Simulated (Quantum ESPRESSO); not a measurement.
## The (111) face of fcc Sr (6-atom slab): surface electronic structure

Wanted: the bands by layer, the work function or ionisation potential, and valence spectra of the (111) face of fcc Sr (6-atom slab).

Main program and level: Quantum ESPRESSO 7.5; DFT, PBEsol, plane waves, ultrasoft GBRV pseudopotentials, scalar-relativistic.

### 1. The starting structure

The cell holds 6 atoms: 6 Sr. Cell: a = 4.303 Å, b = 4.303 Å, c = 30.565 Å, α = 90.0°, β = 90.0°, γ = 60.0°. It derives from Sr. How the cell was made: stoichiometric; both faces alike. Regions: L1, 1 atom (1 Sr); L2, 1 atom (1 Sr); L3, 1 atom (1 Sr); rest, 3 atoms (3 Sr). Vacuum lies along c.

### 2. Relaxation

Levels and vacuum steps follow bond lengths, so the atoms are relaxed first. 2 atoms are held to stand for the bulk.

File relax.in:

```
&control
  calculation = 'relax'
  prefix = 'pes'
  outdir = './tmp'
  pseudo_dir = './pp'
  tprnfor = .true.
  nstep = 45
  forc_conv_thr = 0.00117
/
&system
  ibrav = 0
  nat = 6
  ntyp = 1
  ecutwfc = 40.0
  ecutrho = 200.0
  occupations = 'smearing'
  nbnd = 38
  smearing = 'fd'
  degauss = 0.00367
/
&electrons
  conv_thr = 3.6e-08
  mixing_beta = 0.3
  electron_maxstep = 120
  mixing_mode = 'local-TF'
/
&ions
/
ATOMIC_SPECIES
Sr 87.6200 sr_pbesol_v1.uspp.F.UPF
CELL_PARAMETERS angstrom
 4.302532632 0.000000000 0.000000000
 2.151266316 3.726102560 0.000000000
 0.000000000 0.000000000 30.565015915
ATOMIC_POSITIONS crystal
Sr 0.000000000 0.000000000 0.787338570
Sr 0.333333333 0.333333333 0.672403142
Sr 0.666666667 0.666666667 0.557467714 0 0 0
Sr 1.000000000 0.000000000 0.442532286 0 0 0
Sr 0.333333333 0.333333333 0.327596858
Sr 0.666666667 0.666666667 0.212661430
K_POINTS automatic
12 12 1 0 0 0
```

On the command line:

```console
$ OMP_NUM_THREADS=1 mpirun -n 4 pw.x -nk 4 -in relax.in > relax.out
```

Log:

```text
Program PWSCF v.7.5 starts

     This program is part of the open-source Quantum ESPRESSO suite
     for quantum simulation of materials; please cite
         "P. Giannozzi et al., J. Phys.:Condens. Matter 21 395502 (2009);
         "P. Giannozzi et al., J. Phys.:Condens. Matter 29 465901 (2017);
         "P. Giannozzi et al., J. Chem. Phys. 152 154105 (2020);
          URL
     in publications or presentations arising from this work. More details at

     Parallel version (MPI & OpenMP), running on       4 processor cores
     Number of MPI processes:                 4
     Threads/MPI process:                     1

     MPI processes distributed on     1 nodes
     32805 MiB available memory on the printing compute node when the environment starts

     Current dimensions of program PWSCF are:
     Max number of different atomic species (ntypx) = 10
     Max number of k-points (npk) =  40000
     Max angular momentum in pseudopotentials (lmaxx) =  4
     Message from routine setup:
     using ibrav=0 with symmetry is DISCOURAGED, use correct ibrav instead

     K-points division:     npool     =       4
     Subspace diagonalization in iterative solution of the eigenvalue problem:
     a serial algorithm will be used

     G-vector sticks info
     --------------------
     sticks:   dense  smooth     PW     G-vecs:    dense   smooth      PW
     Sum         913     733    211               157953   113153   18397

     Using Slab Decomposition

     bravais-lattice index     =            0
     lattice parameter (alat)  =       8.1306  a.u.
     unit-cell volume          =    3306.7412 (a.u.)^3
     number of atoms/cell      =            6
     number of atomic types    =            1
     number of electrons       =        60.00
     number of Kohn-Sham states=           38
     kinetic-energy cutoff     =      40.0000  Ry
     charge density cutoff     =     200.0000  Ry
     scf convergence threshold =      3.6E-08
     mixing beta               =       0.3000
     number of iterations used =            8  local-TF  mixing
     energy convergence thresh.=      1.0E-04
     force convergence thresh. =      1.2E-03
     Exchange-correlation= SLA  PW   PSX  PSC
                           (   1   4  10   8   0   0   0)
     nstep                     =           45

     celldm(1)=   8.130608  celldm(2)=   0.000000  celldm(3)=   0.000000
     celldm(4)=   0.000000  celldm(5)=   0.000000  celldm(6)=   0.000000

     crystal axes: (cart. coord. in units of alat)
               a(1) = (   1.000000   0.000000   0.000000 )
               a(2) = (   0.500000   0.866025   0.000000 )
               a(3) = (   0.000000   0.000000   7.103959 )

     reciprocal axes: (cart. coord. in units 2 pi/alat)
               b(1) = (  1.000000 -0.577350  0.000000 )
               b(2) = (  0.000000  1.154701  0.000000 )
               b(3) = (  0.000000  0.000000  0.140767 )

     PseudoPot. # 1 for Sr read from file:
     ./pp/sr_pbesol_v1.uspp.F.UPF
     Pseudo is Ultrasoft + core correction, Zval = 10.0
     Generated by new atomic code, or converted to UPF format
     Using radial grid of  883 points,  6 beta functions with:
                l(1) =   0
                l(2) =   0
                l(3) =   1
                l(4) =   1
                l(5) =   2
                l(6) =   2
     Q(r) pseudized with  6 coefficients,  rinner =    1.400   1.400   1.400
                                                       1.400   1.400

     atomic species   valence    mass     pseudopotential
     Sr               10.00    87.62000     Sr( 1.00)

     12 Sym. Ops., with inversion, found ( 6 have fractional translation)

   Cartesian axes

     site n.     atom                  positions (alat units)
         1        Sr     tau(   1) = (   0.0000000   0.0000000   5.5932210  )
         2        Sr     tau(   2) = (   0.5000000   0.2886751   4.7767244  )
         3        Sr     tau(   3) = (   1.0000000   0.5773503   3.9602278  )
         4        Sr     tau(   4) = (   1.0000000   0.0000000   3.1437313  )
         5        Sr     tau(   5) = (   0.5000000   0.2886751   2.3272347  )
         6        Sr     tau(   6) = (   1.0000000   0.5773503   1.5107381  )

     number of k points=    19  Fermi-Dirac smearing, width (Ry)=  0.0037
                       cart. coord. in units 2pi/alat
        k(    1) = (   0.0000000   0.0000000   0.0000000), wk =   0.0138889
        k(    2) = (   0.0000000   0.0962250   0.0000000), wk =   0.0833333
        k(    3) = (   0.0000000   0.1924501   0.0000000), wk =   0.0833333
        k(    4) = (   0.0000000   0.2886751   0.0000000), wk =   0.0833333
        k(    5) = (   0.0000000   0.3849002   0.0000000), wk =   0.0833333
        k(    6) = (   0.0000000   0.4811252   0.0000000), wk =   0.0833333
        k(    7) = (   0.0000000  -0.5773503   0.0000000), wk =   0.0416667
        k(    8) = (   0.0833333   0.1443376   0.0000000), wk =   0.0833333
        k(    9) = (   0.0833333   0.2405626   0.0000000), wk =   0.1666667
        k(   10) = (   0.0833333   0.3367877   0.0000000), wk =   0.1666667
        k(   11) = (   0.0833333   0.4330127   0.0000000), wk =   0.1666667
        k(   12) = (   0.0833333  -0.6254628   0.0000000), wk =   0.1666667
        k(   13) = (   0.1666667   0.2886751   0.0000000), wk =   0.0833333
        k(   14) = (   0.1666667   0.3849002   0.0000000), wk =   0.1666667
        k(   15) = (   0.1666667  -0.6735753   0.0000000), wk =   0.1666667
        k(   16) = (   0.1666667  -0.5773503   0.0000000), wk =   0.0833333
        k(   17) = (   0.2500000  -0.7216878   0.0000000), wk =   0.0833333
        k(   18) = (   0.2500000  -0.6254628   0.0000000), wk =   0.1666667
        k(   19) = (   0.3333333  -0.5773503   0.0000000), wk =   0.0277778

     Dense  grid:   157953 G-vectors     FFT dimensions: (  45,  45, 270)

     Smooth grid:   113153 G-vectors     FFT dimensions: (  36,  36, 240)

     Estimated max dynamical RAM per process >     299.38 MB

     Estimated total dynamical RAM >       1.06 GB

     Check: negative core charge=   -0.000001

     Initial potential from superposition of free atoms

     starting charge      59.8154, renormalised to      60.0000

     negative rho (up, down):  3.854E-01 0.000E+00
     Starting wfcs are   78 randomized atomic wfcs

     total cpu time spent up to now is        4.9 secs

     per-process dynamical memory:   153.0 Mb

     Self-consistent Calculation

     iteration #  1     ecut=    40.00 Ry     beta= 0.30
     Davidson diagonalization with overlap
     ethr =  1.00E-02,  avg # of iterations =  2.0

[...]
Self-consistent Calculation

[...]
End of self-consistent calculation

[...]
-15.92
[... cut ...]
  -0.6146  -0.2317   0.3066   0.8893   1.3885   2.7453   2.9603
[...]
k = 0.0833-0.6255 0.0000 ( 14157 PWs)   bands (ev):

[...]
k = 0.1667-0.6736 0.0000 ( 14139 PWs)   bands (ev):

[...]
k = 0.1667-0.5774 0.0000 ( 14112 PWs)   bands (ev):

[...]
k = 0.2500-0.7217 0.0000 ( 14126 PWs)   bands (ev):

[...]
k = 0.2500-0.6255 0.0000 ( 14126 PWs)   bands (ev):

[...]
k = 0.3333-0.5774 0.0000 ( 14088 PWs)   bands (ev):

[...]
the Fermi energy is     2.6581 ev

!    total energy              =    -420.29706101 Ry
[...]
smearing contrib. (-TS)   =      -0.00507273 Ry
     internal energy E=F+TS    =    -420.29198828 Ry

     The total energy is F=E-TS. E is the sum of the following terms:
     one-electron contribution =    -967.84187003 Ry
     hartree contribution      =     484.13475839 Ry
     xc contribution           =    -107.89468573 Ry
     ewald contribution        =     171.30980909 Ry

     convergence has been achieved in  12 iterations

[...]
Forces acting on atoms (cartesian axes, Ry/au):

     atom    1 type  1   force =     0.00000000   -0.00000000   -0.00066197
     atom    2 type  1   force =     0.00000000    0.00000000   -0.00350071
     atom    3 type  1   force =     0.00000000   -0.00000000    0.00021520
     atom    4 type  1   force =    -0.00000000    0.00000000   -0.00021520
     atom    5 type  1   force =    -0.00000000   -0.00000000    0.00350071
     atom    6 type  1   force =     0.00000000    0.00000000    0.00066197

     Total force =     0.005038     Total SCF correction =     0.000046
     Energy error            =      1.5E-04 Ry
     Gradient error          =      3.5E-03 Ry/Bohr

     number of scf cycles    =  15
     number of bfgs steps    =  14

     energy             old  =    -420.2969148564 Ry
     energy             new  =    -420.2970610130 Ry

     CASE: energy            _new < energy            _old

     new trust radius        =       0.0281103786 bohr
     new conv_thr            =       0.0000000005 Ry

ATOMIC_POSITIONS (crystal)
Sr               0.0000000000       -0.0000000000        0.7811879515
Sr               0.3333333330        0.3333333330        0.6725273533
Sr               0.6666666670        0.6666666670        0.5574677140    0   0   0
Sr               1.0000000000        0.0000000000        0.4425322860    0   0   0
Sr               0.3333333330        0.3333333330        0.3274726467
Sr               0.6666666670        0.6666666670        0.2188120485

     XML data file
     NEW-OLD atomic charge density approx. for the potential

     Check: negative core charge=   -0.000001

[...]
per-process dynamical memory:   174.4 Mb

     Self-consistent Calculation

[...]
total energy              =    -420.29726835 Ry
     estimated scf accuracy    <       0.00000432 Ry

     iteration #  5     ecut=    40.00 Ry     beta= 0.30
     Davidson diagonalization with overlap
     ethr =  7.20E-09,  avg # of iterations =  2.8

     negative rho (up, down):  3.999E-01 0.000E+00

     total cpu time spent up to now is      782.0 secs

     total energy              =    -420.29726852 Ry
     estimated scf accuracy    <       0.00000065 Ry

     iteration #  6     ecut=    40.00 Ry     beta= 0.30
     Davidson diagonalization with overlap
     ethr =  1.08E-09,  avg # of iterations =  4.0

     negative rho (up, down):  3.999E-01 0.000E+00

     total cpu time spent up to now is      786.5 secs

     total energy              =    -420.29726858 Ry
     estimated scf accuracy    <       0.00000009 Ry

     iteration #  7     ecut=    40.00 Ry     beta= 0.30
     Davidson diagonalization with overlap
     ethr =  1.47E-10,  avg # of iterations =  3.9

     negative rho (up, down):  3.999E-01 0.000E+00

     total cpu time spent up to now is      791.2 secs

     total energy              =    -420.29726860 Ry
     estimated scf accuracy    <       0.00000008 Ry

     iteration #  8     ecut=    40.00 Ry     beta= 0.30
     Davidson diagonalization with overlap
     ethr =  1.31E-10,  avg # of iterations =  2.1

     negative rho (up, down):  3.999E-01 0.000E+00

     total cpu time spent up to now is      795.4 secs

     total energy              =    -420.29726861 Ry
     estimated scf accuracy    <       0.00000002 Ry

     iteration #  9     ecut=    40.00 Ry     beta= 0.30
     Davidson diagonalization with overlap
     ethr =  3.66E-11,  avg # of iterations =  3.2

     negative rho (up, down):  3.999E-01 0.000E+00

     total cpu time spent up to now is      799.7 secs

     total energy              =    -420.29726861 Ry
     estimated scf accuracy    <          6.2E-09 Ry

     iteration # 10     ecut=    40.00 Ry     beta= 0.30
     Davidson diagonalization with overlap
     ethr =  1.03E-11,  avg # of iterations =  3.6

     negative rho (up, down):  3.999E-01 0.000E+00

     total cpu time spent up to now is      804.2 secs

     total energy              =    -420.29726861 Ry
     estimated scf accuracy    <          1.6E-09 Ry

     iteration # 11     ecut=    40.00 Ry     beta= 0.30
     Davidson diagonalization with overlap
     ethr =  2.73E-12,  avg # of iterations =  4.2

     negative rho (up, down):  3.999E-01 0.000E+00

     total cpu time spent up to now is      808.8 secs

     total energy              =    -420.29726861 Ry
     estimated scf accuracy    <          1.0E-09 Ry

     iteration # 12     ecut=    40.00 Ry     beta= 0.30
     Davidson diagonalization with overlap
     ethr =  1.71E-12,  avg # of iterations =  2.6

     negative rho (up, down):  3.999E-01 0.000E+00

     total cpu time spent up to now is      812.5 secs

     End of self-consistent calculation

[...]
k = 0.0000 0.3849 0.0000 ( 14128 PWs)   bands (ev):

[...]
k = 0.0000 0.4811 0.0000 ( 14152 PWs)   bands (ev):

[...]
k = 0.0000-0.5774 0.0000 ( 14162 PWs)   bands (ev):

[...]
2.9201   3.0094   3.0170   3.2661   3.2663   3.6249

          k = 0.0833 0.1443 0.0000 ( 14087 PWs)   bands (ev):

[...]
3.2475   3.5838   3.9921   4.2922   4.3173   4.3919

          k = 0.0833 0.2406 0.0000 ( 14099 PWs)   bands (ev):

[...]
3.3160   3.5337   3.7909   3.8870   3.9269   4.0626

          k = 0.0833 0.3368 0.0000 ( 14124 PWs)   bands (ev):

[...]
3.3135   3.3386   3.4487   3.5095   3.5726   3.7148

          k = 0.0833 0.4330 0.0000 ( 14148 PWs)   bands (ev):

[...]
3.0456   3.1839   3.2662   3.2835   3.3774   3.5121

          k = 0.0833-0.6255 0.0000 ( 14157 PWs)   bands (ev):

[...]
2.9599   3.0196   3.1114   3.2739   3.2786   3.5723

          k = 0.1667 0.2887 0.0000 ( 14110 PWs)   bands (ev):

   -34.2148 -34.2148 -33.9339 -33.9297 -33.8431 -33.8431 -16.2710 -16.2710
   -16.1928 -16.1928 -16.1389 -16.1389 -15.9800 -15.9578 -15.9389 -15.9071
   -15.8917 -15.8816 -15.8470 -15.8454 -15.8379 -15.8341 -15.7977 -15.7973
     0.1647   0.3522   0.7023   1.1964   1.7503   2.2811   2.8062   3.1865
     3.3172   3.3980   3.5371   3.5584   3.6150   3.7936

          k = 0.1667 0.3849 0.0000 ( 14127 PWs)   bands (ev):

   -34.2131 -34.2131 -33.9316 -33.9284 -33.8414 -33.8414 -16.2660 -16.2660
   -16.2164 -16.2164 -16.1526 -16.1526 -15.9814 -15.9768 -15.9507 -15.9156
   -15.9049 -15.8938 -15.8664 -15.8635 -15.8383 -15.8367 -15.8107 -15.8099
     0.7233   0.8902   1.2071   1.6565   2.1557   2.6506   2.8503   3.0941
     3.1749   3.2407   3.2660   3.3640   3.3767   3.5319

          k
```

Wall time 19 min (4 MPI ranks of Intel Xeon Platinum 8488C (Sapphire Rapids), shared host); 75 min of CPU time.

Step by step:

```csv
step,energy less that of the first step (eV),largest force (eV/Å)
1,0.0000,0.1460
2,-0.0010,0.1441
3,-0.0021,0.1427
4,-0.0036,0.1390
5,-0.0058,0.1332
6,-0.0089,0.1246
7,-0.0130,0.1111
8,-0.0180,0.0901
9,-0.0228,0.0584
10,-0.0246,0.0989
11,-0.0250,0.0989
12,-0.0255,0.0988
13,-0.0264,0.0972
14,-0.0278,0.0943
15,-0.0298,0.0900
16,-0.0326,0.0835
17,-0.0363,0.0735
18,-0.0411,0.0571
19,-0.0459,0.0624
20,-0.0477,0.1010
21,-0.0477,0.0975
```

The atoms that moved most (Å):

```csv
atom,dx,dy,dz,length
Sr6,0.000,0.000,0.348,0.348
Sr1,0.000,0.000,-0.348,0.348
Sr5,0.000,0.000,0.138,0.138
Sr2,0.000,0.000,-0.138,0.138
```

Numbers from this step:

- free energy: -5718.4508 eV
- Fermi energy: 2.658 eV

The relaxation ends 8.0 meV an atom lower, with a reported largest force of 0.098 eV/Å.

[end of part 1 of 4]

[Logs are printed without paths, hosts, clocks, repeated set-up lines and the standing remarks that a program may print on its own settings, such as how far it seeks lower states.]

[Hosts, paths, dates, database ids (printed as entryN), source tags and the programs' standing remarks are cut or masked in the printed files.]

[Maps of the electrostatic potential energy from the unnamed code leave out the sawtooth potential of an applied field or a dipole correction, so their vacuum need not be flat; work functions include it.]
